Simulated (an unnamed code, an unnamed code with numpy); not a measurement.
# Calculated records

```cif
data_tio2
_symmetry_space_group_name_H-M 'Pa-3'
_symmetry_Int_Tables_number 205
_cell_length_a 4.8441
_cell_length_b 4.8441
_cell_length_c 4.8441
_cell_angle_alpha 90.000
_cell_angle_beta 90.000
_cell_angle_gamma 90.000
_cell_volume 113.67
loop_
_atom_site_label
_atom_site_type_symbol
_atom_site_symmetry_multiplicity
_atom_site_Wyckoff_symbol
_atom_site_fract_x
_atom_site_fract_y
_atom_site_fract_z
_atom_site_occupancy
Ti1 Ti 4 a 0.50000 0.50000 0.00000 1
O1 O 8 c 0.15916 0.84084 0.34084 1
_calc_subject 'TiO2: band edges, effective masses and transport'
_calc_method 'DFT PBEsol, scalar-relativistic, plane waves, PAW; PAW set soft_1'
_calc_program 'unnamed code and the unnamed code with numpy post-processing'
_calc_settings_of_one_run 'cutoff 600 eV, 6×6×6 k-mesh, fixed occupations, PAW set soft 1'
_calc_cost '6 runs, 37 s in all on 8 threads of Arm Neoverse V2, shared host (the runs of this entry)'
_calc_notes 'Semilocal functionals usually give gaps that are too small, and light masses that are too light along with them. A zone-centre mode is imaginary: this structure is unstable and would distort. Without spin–orbit coupling the valence top is threefold; the coupling would split off one band and change the heavy-hole masses.'
_calc_gap '1.446 eV, indirect'
_calc_valence_band_maximum 'Γ'
_calc_conduction_band_minimum 'R'
_calc_hole_masses_along_100_from_the_top_branch_down_m '1.42, 1.36, 0.379'
_calc_hole_masses_along_111_from_the_top_branch_down_m '0.807, 0.707, 0.707'
_calc_seebeck_coefficient_at_300_k_n_type_1e19_cm_minus3_x_y_z '-408, -408, -408 µV/K'
_calc_seebeck_coefficient_at_300_k_p_type_1e19_cm_minus3_x_y_z '382, 382, 382 µV/K'
```

[Launcher and loader lines and one remark on files are left out of these logs.]

[Logs are printed without paths, hosts, clocks, repeated set-up lines and the standing remarks that a program may print on its own settings, such as how far it seeks lower states.]

[Hosts, paths, dates, database ids (printed as entryN), source tags and the programs' standing remarks are cut or masked in the printed files.]
